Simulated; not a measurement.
**Straining Cs2AgBiF6 (Fm-3m): density functionals against G0W0**

Wanted: gap changes of Cs2AgBiF6 (Fm-3m) under several strains (per length; ions relaxed at each).

Main program and level: unnamed code; a semilocal functional, HSE06 and G0W0, plane waves, PAW.

This is a report of a sequence of runs, with most program output left out.

In doubt: one-shot GW on d or f shells is unsure (steps 4, 8, 12), so the values of those runs are not to be relied on.

### 1. Starting point

Symmetry: Fm-3m, No. 225, cubic system. Conventional cell: a = 9.348 Å, b = 9.348 Å, c = 9.348 Å, α = 90.00°, β = 90.00°, γ = 90.00°. Cs has 12 F at 3.31 Å nearest. Nearest to Ag lie 6 F at 2.42 Å. Nearest to Bi lie 6 F at 2.26 Å. Nearest to F lie 1 Bi at 2.26 Å and 1 Ag at 2.42 Å and 4 Cs at 3.31 Å. Farther neighbours and most contacts between anions are not listed.

The start is the Materials Project's (PBE, PBE+U or r2SCAN) relaxed structure. Spin-orbit coupling is left out unless a step names it.

### 2. Unstrained: relaxing the ions

A relaxation at this level of theory: leftover forces would pass straight into the levels.

This step: DFT, PBE, plane waves, PAW; PAW set soft_1.

Contents of input.yaml:

```yaml
crystal:
  lattice:
    - [0.0, 4.6740694725, 4.6740694725]
    - [4.6740694725, 0.0, 4.6740694725]
    - [4.6740694725, 4.6740694725, 0.0]
  atoms:
    - { symbol: Cs, position: [0.75, 0.75, 0.75] }
    - { symbol: Cs, position: [0.25, 0.25, 0.25] }
    - { symbol: Ag, position: [0.5, 0.5, 0.5] }
    - { symbol: Bi, position: [0.0, 0.0, 0.0] }
    - { symbol: F, position: [0.75872864, 0.24127136, 0.24127136] }
    - { symbol: F, position: [0.24127136, 0.24127136, 0.75872864] }
    - { symbol: F, position: [0.24127136, 0.75872864, 0.75872864] }
    - { symbol: F, position: [0.24127136, 0.75872864, 0.24127136] }
    - { symbol: F, position: [0.75872864, 0.24127136, 0.75872864] }
    - { symbol: F, position: [0.75872864, 0.75872864, 0.24127136] }
kpoints:
  mp_grid: { grid: [4, 4, 4] }
hamiltonian:
  xc: pbe
  pseudopotentials: { kind: paw, paw: { folder: soft_1 } }
scf:
  occupations: { method: fermi_dirac, width: 0.02 }
relax:
  f_tol: 0.01
```

The run is started by

```console
$ dft run input.yaml --threads 2 --pin off --max-ram 92160MiB --backend cuda --events-out ev --progress --plain --runs-dir out --devices 1 --max-vram 13GiB
```

Run time: 17 s. Hardware: 1 × NVIDIA H100 80GB HBM3 (shared by 6 runs) with 2 threads of AMD EPYC 7R13 (Zen 3), shared host; peak memory 0.98 GiB; 12 s of CPU time.

The steps of the relaxation:

```tsv
step	energy less that of the first step (eV)	largest force component (eV/Å)
1	0.0000	0.0812
2	-0.0011	0.0325
3	-0.0014	0.0000
```

Forces are held to the 48 operations that the run works with; a distortion that breaks them can't arise in this run.

Final coordinates:

```cif
data_structure
_symmetry_space_group_name_H-M 'P 1'
_symmetry_Int_Tables_number 1
_cell_length_a 6.6101
_cell_length_b 6.6101
_cell_length_c 6.6101
_cell_angle_alpha 60.000
_cell_angle_beta 60.000
_cell_angle_gamma 60.000
_cell_volume 204.23
loop_
_atom_site_label
_atom_site_type_symbol
_atom_site_fract_x
_atom_site_fract_y
_atom_site_fract_z
_atom_site_occupancy
Cs1 Cs 0.75000 0.75000 0.75000 1
Cs2 Cs 0.25000 0.25000 0.25000 1
Ag3 Ag 0.50000 0.50000 0.50000 1
Bi4 Bi 0.00000 0.00000 0.00000 1
F5 F 0.75813 0.24187 0.24187 1
F6 F 0.24187 0.24187 0.75813 1
F7 F 0.24187 0.75813 0.75813 1
F8 F 0.24187 0.75813 0.24187 1
F9 F 0.75813 0.24187 0.75813 1
F10 F 0.75813 0.75813 0.24187 1
```

### 3. Unstrained: PBE

Contents of input.yaml:

```yaml
crystal:
  lattice:
    - [0.0, 4.6740694725, 4.6740694725]
    - [4.6740694725, 0.0, 4.6740694725]
    - [4.6740694725, 4.6740694725, 0.0]
  atoms:
    - { symbol: Cs, position: [0.75, 0.75, 0.75] }
    - { symbol: Cs, position: [0.25, 0.25, 0.25] }
    - { symbol: Ag, position: [0.5, 0.5, 0.5] }
    - { symbol: Bi, position: [0.0, 0.0, 0.0] }
    - { symbol: F, position: [0.7581260763, 0.2418739237, 0.2418739237] }
    - { symbol: F, position: [0.2418739237, 0.2418739237, 0.7581260763] }
    - { symbol: F, position: [0.2418739237, 0.7581260763, 0.7581260763] }
    - { symbol: F, position: [0.2418739237, 0.7581260763, 0.2418739237] }
    - { symbol: F, position: [0.7581260763, 0.2418739237, 0.7581260763] }
    - { symbol: F, position: [0.7581260763, 0.7581260763, 0.2418739237] }
kpoints:
  mp_grid: { grid: [4, 4, 4] }
  band_path:
    path:
      - [0.0, 0.0, 0.0]
      - [0.5, 0.0, 0.5]
      - [0.625, 0.25, 0.625]
      - [0.375, 0.375, 0.75]
      - [0.5, 0.5, 0.5]
      - [0.5, 0.25, 0.75]
      - [0.5, 0.4, 0.6]
    npoints: 1
hamiltonian:
  xc: pbe
  pseudopotentials: { kind: paw, paw: { folder: soft_1 } }
scf:
  occupations: { method: fermi_dirac, width: 0.02 }
  n_extra_bands: 7
output:
  eigenvalues: true
  forces: true
  stress: true
  write_density: true
  write_potential: true
  elf: true
  volumetric_format: npy
```

Run time: 12 s. Hardware: 1 × NVIDIA H100 80GB HBM3 (shared by 6 runs) with 2 threads; peak memory 1 GiB.

This step gave:

```
pressure             : 2.458 GPa
gap                  : 2.682 eV
valence top at       : X
conduction bottom at : L
least direct gap     : 3.448 eV
```

The gap is indirect, with the least direct gap 0.77 eV higher.

### 4. Unstrained: G0W0

Now the one-shot GW correction: screening in the RPA, then the self-energy of the levels asked for. This step takes PAW set soft_1 files.

This step: G0W0 on PBE, plane waves, PAW; PAW set soft_1.

input.yaml, the sections that differ from step 3:

```yaml
kpoints:
  mp_grid: { grid: [2, 2, 2] }
scf:
  occupations: { method: fixed }
gw:
  n_empty_bands: 768
  ecut_chi: 140
  qp_bands: [v3, c3]
  qp_kpoints: band_edges
  screening: { model: contour_deformation }
# crystal, hamiltonian: as in step 3
# output: removed
```

Elapsed: 20 s, on 1 × NVIDIA H100 80GB HBM3 (shared by 6 runs) with 2 threads; peak memory 1.6 GiB; 15 s of CPU time.

This step gave:

```yaml
bands_summed: 815
rpa_eps_infinity_on_this_mesh_eigenvalues: 2.907, 2.907, 2.907
plane_waves_in_the_screening_matrix: 749
q_points_in_the_mesh: 8
g0w0_gap_on_the_mesh: 4.779 eV
k_of_the_valence_top: 0, -0.5, -0.5
k_of_the_conduction_bottom: 0, 0, -0.5
starting_gap_on_the_mesh: 2.673 eV
z_at_the_valence_top: 0.7613
z_at_the_conduction_bottom: 0.8256
least_direct_g0w0_gap_on_the_computed_points: 5.893 eV
```

The gap on the mesh goes from 2.67 eV to 4.78 eV, a correction of +2.11 eV. Between the two edge states, bare exchange in place of the xc potential would open the gap by 10.29 eV, and correlation takes back 8.18 eV.

### 5. Unstrained: HSE06

HSE06 mixes in a quarter of exact exchange at short range. Exchange couples all pairs of k points, which makes a full band path dear, so levels are read on the mesh and at chosen points.

This step: DFT, HSE06, plane waves, PAW; PAW set soft_1.

Changes to input.yaml since step 4:

```diff
@@ -18,4 +18,14 @@
   mp_grid: { grid: [2, 2, 2] }
+  band_path:
+    path:
+      - [0.0, 0.0, 0.0]
+      - [0.5, 0.0, 0.5]
+      - [0.625, 0.25, 0.625]
+      - [0.375, 0.375, 0.75]
+      - [0.5, 0.5, 0.5]
+      - [0.5, 0.25, 0.75]
+      - [0.5, 0.4, 0.6]
+    npoints: 1
 hamiltonian:
-  xc: pbe
+  xc: hse06
   pseudopotentials: { kind: paw, paw: { folder: soft_1 } }
@@ -23,7 +33,4 @@
   occupations: { method: fixed }
-gw:
-  n_empty_bands: 768
-  ecut_chi: 140
-  qp_bands: [v3, c3]
-  qp_kpoints: band_edges
-  screening: { model: contour_deformation }
+  n_extra_bands: 7
+output:
+  eigenvalues: true
```

It took 27 s on 1 × NVIDIA H100 80GB HBM3 (shared by 6 runs) with 2 threads; peak memory 1.2 GiB; 29 s of CPU time.

Numbers from this step:

```yaml
gap: 4.291 eV
valence_top_at: X
conduction_bottom_at: L
least_direct_gap: 5.146 eV
exact_exchange_fraction: 0.25
```

The gap stands +1.61 eV against PBE.

### 6. Hydrostatic -3.0 %: relaxing the ions

This step: DFT, PBE, plane waves, PAW; PAW set soft_1.

The cell differs from the one that the last finished run ended in (a 6.610 → 6.412 Å, b 6.610 → 6.412 Å, c 6.610 → 6.412 Å).

Contents of input.yaml:

```yaml
crystal:
  lattice:
    - [0.0, 4.5338473883, 4.5338473883]
    - [4.5338473883, 0.0, 4.5338473883]
    - [4.5338473883, 4.5338473883, 0.0]
  atoms:
    - { symbol: Cs, position: [0.75, 0.75, 0.75] }
    - { symbol: Cs, position: [0.25, 0.25, 0.25] }
    - { symbol: Ag, position: [0.5, 0.5, 0.5] }
    - { symbol: Bi, position: [0.0, 0.0, 0.0] }
    - { symbol: F, position: [0.7581260763, 0.2418739237, 0.2418739237] }
    - { symbol: F, position: [0.2418739237, 0.2418739237, 0.7581260763] }
    - { symbol: F, position: [0.2418739237, 0.7581260763, 0.7581260763] }
    - { symbol: F, position: [0.2418739237, 0.7581260763, 0.2418739237] }
    - { symbol: F, position: [0.7581260763, 0.2418739237, 0.7581260763] }
    - { symbol: F, position: [0.7581260763, 0.7581260763, 0.2418739237] }
kpoints:
  mp_grid: { grid: [4, 4, 4] }
hamiltonian:
  xc: pbe
  pseudopotentials: { kind: paw, paw: { folder: soft_1 } }
scf:
  occupations: { method: fermi_dirac, width: 0.02 }
relax:
  f_tol: 0.01
```

Elapsed: 17 s, on 1 × NVIDIA H100 80GB HBM3 (shared by 6 runs) with 2 threads; peak memory 0.98 GiB.

Step by step:

```tsv
step	energy less that of the first step (eV)	largest force component (eV/Å)
1	0.0000	0.5774
2	-0.0477	0.1784
3	-0.0532	0.0036
4	-0.0532	0.0037
```

Forces are held to the 48 operations that the run works with; a distortion that breaks them can't arise in this run.

The atoms that moved most (Å):

```tsv
atom	dx	dy	dz	length
F8	0.000	0.031	0.000	0.031
F5	0.031	0.000	0.000	0.031
F6	0.000	0.000	0.031	0.031
F10	0.000	0.000	-0.031	0.031
F9	0.000	-0.031	0.000	0.031
F7	-0.031	0.000	0.000	0.031
```

### 7. Hydrostatic -3.0 %: PBE

Contents of input.yaml:

```yaml
crystal:
  lattice:
    - [0.0, 4.5338473883, 4.5338473883]
    - [4.5338473883, 0.0, 4.5338473883]
    - [4.5338473883, 4.5338473883, 0.0]
  atoms:
    - { symbol: Cs, position: [0.75, 0.75, 0.75] }
    - { symbol: Cs, position: [0.25, 0.25, 0.25] }
    - { symbol: Ag, position: [0.5, 0.5, 0.5] }
    - { symbol: Bi, position: [0.0, 0.0, 0.0] }
    - { symbol: F, position: [0.7546679824, 0.2453320176, 0.2453320176] }
    - { symbol: F, position: [0.2453320176, 0.2453320176, 0.7546679824] }
    - { symbol: F, position: [0.2453320176, 0.7546679824, 0.7546679824] }
    - { symbol: F, position: [0.2453320176, 0.7546679824, 0.2453320176] }
    - { symbol: F, position: [0.7546679824, 0.2453320176, 0.7546679824] }
    - { symbol: F, position: [0.7546679824, 0.7546679824, 0.2453320176] }
kpoints:
  mp_grid: { grid: [4, 4, 4] }
  band_path:
    path:
      - [0.0, 0.0, 0.0]
      - [0.5, 0.0, 0.5]
      - [0.625, 0.25, 0.625]
      - [0.375, 0.375, 0.75]
      - [0.5, 0.5, 0.5]
      - [0.5, 0.25, 0.75]
      - [0.5, 0.4, 0.6]
    npoints: 1
hamiltonian:
  xc: pbe
  pseudopotentials: { kind: paw, paw: { folder: soft_1 } }
scf:
  occupations: { method: fermi_dirac, width: 0.02 }
  n_extra_bands: 7
output:
  eigenvalues: true
  forces: true
  stress: true
  write_density: true
  write_potential: true
  elf: true
  volumetric_format: npy
```

Wall time 7.4 s (1 × NVIDIA H100 80GB HBM3 (shared by 6 runs) with 2 threads); peak memory 1 GiB; 6.4 s of CPU time.

This step gave:

```
pressure             : 7.949 GPa
gap                  : 2.558 eV
valence top at       : X
conduction bottom at : L
least direct gap     : 3.422 eV
```

The gap is indirect, with the least direct gap 0.86 eV higher. The pressure of 8 GPa says that this functional would expand the cell; it is kept.

### 8. Hydrostatic -3.0 %: G0W0

This step: G0W0 on PBE, plane waves, PAW; PAW set soft_1.

input.yaml, the sections that differ from step 7:

```yaml
kpoints:
  mp_grid: { grid: [2, 2, 2] }
scf:
  occupations: { method: fixed }
gw:
  n_empty_bands: 768
  ecut_chi: 140
  qp_bands: [v3, c3]
  qp_kpoints: band_edges
  screening: { model: contour_deformation }
# crystal, hamiltonian: as in step 7
# output: removed
```

Run time: 19 s. Hardware: 1 × NVIDIA H100 80GB HBM3 (shared by 6 runs) with 2 threads; peak memory 1.5 GiB; 15 s of CPU time.

This step gave:

```
bands summed                                 : 815
RPA ε∞ on this mesh (eigenvalues)            : 3.177, 3.177, 3.177
plane waves in the screening matrix          : 725
G0W0 gap on the mesh                         : 4.491 eV
k of the valence top                         : 0, -0.5, -0.5
k of the conduction bottom                   : 0, 0, -0.5
starting gap on the mesh                     : 2.541 eV
least direct G0W0 gap on the computed points : 5.595 eV
```

The gap on the mesh goes from 2.54 eV to 4.49 eV, a correction of +1.95 eV. Between the two edge states, bare exchange in place of the xc potential would open the gap by 10.26 eV, and correlation takes back 8.31 eV.

### 9. Hydrostatic -3.0 %: HSE06

This step: DFT, HSE06, plane waves, PAW; PAW set soft_1.

Changes to input.yaml since step 8:

```diff
@@ -18,4 +18,14 @@
   mp_grid: { grid: [2, 2, 2] }
+  band_path:
+    path:
+      - [0.0, 0.0, 0.0]
+      - [0.5, 0.0, 0.5]
+      - [0.625, 0.25, 0.625]
+      - [0.375, 0.375, 0.75]
+      - [0.5, 0.5, 0.5]
+      - [0.5, 0.25, 0.75]
+      - [0.5, 0.4, 0.6]
+    npoints: 1
 hamiltonian:
-  xc: pbe
+  xc: hse06
   pseudopotentials: { kind: paw, paw: { folder: soft_1 } }
@@ -23,7 +33,4 @@
   occupations: { method: fixed }
-gw:
-  n_empty_bands: 768
-  ecut_chi: 140
-  qp_bands: [v3, c3]
-  qp_kpoints: band_edges
-  screening: { model: contour_deformation }
+  n_extra_bands: 7
+output:
+  eigenvalues: true
```

Run time: 27 s. Hardware: 1 × NVIDIA H100 80GB HBM3 (shared by 6 runs) with 2 threads; peak memory 1.1 GiB; 24 s of CPU time.

Numbers from this step:

| Item | Value |
| --- | --- |
| gap | 4.111 eV |
| valence top at | X |
| conduction bottom at | L |
| least direct gap | 4.966 eV |

The gap stands +1.55 eV against PBE.

### 10. Hydrostatic -3.0 %: relaxing the ions

This step: DFT, PBE, plane waves, PAW; PAW set soft_1.

Contents of input.yaml:

```yaml
crystal:
  lattice:
    - [0.0, 4.5338473883, 4.5338473883]
    - [4.5338473883, 0.0, 4.5338473883]
    - [4.5338473883, 4.5338473883, 0.0]
  atoms:
    - { symbol: Cs, position: [0.75, 0.75, 0.75] }
    - { symbol: Cs, position: [0.25, 0.25, 0.25] }
    - { symbol: Ag, position: [0.5, 0.5, 0.5] }
    - { symbol: Bi, position: [0.0, 0.0, 0.0] }
    - { symbol: F, position: [0.7581260763, 0.2418739237, 0.2418739237] }
    - { symbol: F, position: [0.2418739237, 0.2418739237, 0.7581260763] }
    - { symbol: F, position: [0.2418739237, 0.7581260763, 0.7581260763] }
    - { symbol: F, position: [0.2418739237, 0.7581260763, 0.2418739237] }
    - { symbol: F, position: [0.7581260763, 0.2418739237, 0.7581260763] }
    - { symbol: F, position: [0.7581260763, 0.7581260763, 0.2418739237] }
kpoints:
  mp_grid: { grid: [4, 4, 4] }
hamiltonian:
  xc: pbe
  pseudopotentials: { kind: paw, paw: { folder: soft_1 } }
scf:
  occupations: { method: fermi_dirac, width: 0.02 }
relax:
  f_tol: 0.01
```

Wall time 10 s (1 × NVIDIA H100 80GB HBM3 (shared by 6 runs) with 2 threads); peak memory 0.97 GiB.

The steps of the relaxation:

```tsv
step	energy less that of the first step (eV)	largest force component (eV/Å)
1	0.0000	0.5774
2	-0.0477	0.1784
3	-0.0532	0.0036
4	-0.0532	0.0037
```

Forces are held to the 48 operations that the run works with; a distortion that breaks them can't arise in this run.

The atoms that moved most (Å):

```tsv
atom	dx	dy	dz	length
F8	0.000	0.031	0.000	0.031
F5	0.031	0.000	0.000	0.031
F6	0.000	0.000	0.031	0.031
F10	0.000	0.000	-0.031	0.031
F9	0.000	-0.031	0.000	0.031
F7	-0.031	0.000	0.000	0.031
```

The relaxed structure:

```cif
data_structure
_symmetry_space_group_name_H-M 'P 1'
_symmetry_Int_Tables_number 1
_cell_length_a 6.4118
_cell_length_b 6.4118
_cell_length_c 6.4118
_cell_angle_alpha 60.000
_cell_angle_beta 60.000
_cell_angle_gamma 60.000
_cell_volume 186.39
loop_
_atom_site_label
_atom_site_type_symbol
_atom_site_fract_x
_atom_site_fract_y
_atom_site_fract_z
_atom_site_occupancy
Cs1 Cs 0.75000 0.75000 0.75000 1
Cs2 Cs 0.25000 0.25000 0.25000 1
Ag3 Ag 0.50000 0.50000 0.50000 1
Bi4 Bi 0.00000 0.00000 0.00000 1
F5 F 0.75467 0.24533 0.24533 1
F6 F 0.24533 0.24533 0.75467 1
F7 F 0.24533 0.75467 0.75467 1
F8 F 0.24533 0.75467 0.24533 1
F9 F 0.75467 0.24533 0.75467 1
F10 F 0.75467 0.75467 0.24533 1
```

### 11. Hydrostatic -3.0 %: PBE

Contents of input.yaml:

```yaml
crystal:
  lattice:
    - [0.0, 4.5338473883, 4.5338473883]
    - [4.5338473883, 0.0, 4.5338473883]
    - [4.5338473883, 4.5338473883, 0.0]
  atoms:
    - { symbol: Cs, position: [0.75, 0.75, 0.75] }
    - { symbol: Cs, position: [0.25, 0.25, 0.25] }
    - { symbol: Ag, position: [0.5, 0.5, 0.5] }
    - { symbol: Bi, position: [0.0, 0.0, 0.0] }
    - { symbol: F, position: [0.7546679824, 0.2453320176, 0.2453320176] }
    - { symbol: F, position: [0.2453320176, 0.2453320176, 0.7546679824] }
    - { symbol: F, position: [0.2453320176, 0.7546679824, 0.7546679824] }
    - { symbol: F, position: [0.2453320176, 0.7546679824, 0.2453320176] }
    - { symbol: F, position: [0.7546679824, 0.2453320176, 0.7546679824] }
    - { symbol: F, position: [0.7546679824, 0.7546679824, 0.2453320176] }
kpoints:
  mp_grid: { grid: [4, 4, 4] }
  band_path:
    path:
      - [0.0, 0.0, 0.0]
      - [0.5, 0.0, 0.5]
      - [0.625, 0.25, 0.625]
      - [0.375, 0.375, 0.75]
      - [0.5, 0.5, 0.5]
      - [0.5, 0.25, 0.75]
      - [0.5, 0.4, 0.6]
    npoints: 1
hamiltonian:
  xc: pbe
  pseudopotentials: { kind: paw, paw: { folder: soft_1 } }
scf:
  occupations: { method: fermi_dirac, width: 0.02 }
  n_extra_bands: 7
output:
  eigenvalues: true
  forces: true
  stress: true
  write_density: true
  write_potential: true
  elf: true
  volumetric_format: npy
```

Wall time 15 s (1 × NVIDIA H100 80GB HBM3 (shared by 6 runs) with 2 threads); peak memory 1 GiB; 19 s of CPU time.

This step gave:

| Quantity | Value |
| --- | --- |
| pressure | 7.949 GPa |
| gap | 2.558 eV |
| valence top at | X |
| conduction bottom at | L |
| least direct gap | 3.422 eV |

The gap is 2.558 eV, as in the run before at this level.

### 12. Hydrostatic -3.0 %: G0W0

This step: G0W0 on PBE, plane waves, PAW; PAW set soft_1.

input.yaml, the sections that differ from step 11:

```yaml
kpoints:
  mp_grid: { grid: [2, 2, 2] }
scf:
  occupations: { method: fixed }
gw:
  n_empty_bands: 768
  ecut_chi: 140
  qp_bands: [v3, c3]
  qp_kpoints: band_edges
  screening: { model: contour_deformation }
# crystal, hamiltonian: as in step 11
# output: removed
```

Run time: 22 s. Hardware: 1 × NVIDIA H100 80GB HBM3 (shared by 6 runs) with 2 threads; peak memory 1.5 GiB; 28 s of CPU time.

(Unchanged from step 8.)

Against the run with 2×2×2 mesh, 768 empty bands, screening to 140 eV, PAW set soft_1 files, the gap moves by +0.000 eV.

(Part 1 of 3 ends here.)

[Paths, hosts, dates, memory and timing lines, banners, echoed tables and standing remarks are left out of the program output.]

[Logs are printed without paths, hosts, clocks, repeated set-up lines and the standing remarks that a program may print on its own settings, such as how far it seeks lower states.]

[Runs of the session that timed out or met a known fault of the program may be left out.]

[Cells called generated may have been cut or substituted from an entry of the Crystallography Open Database or the Materials Project.]

[Hosts, paths, dates, database ids (printed as entryN), source tags and the programs' standing remarks are cut or masked in the printed files.]
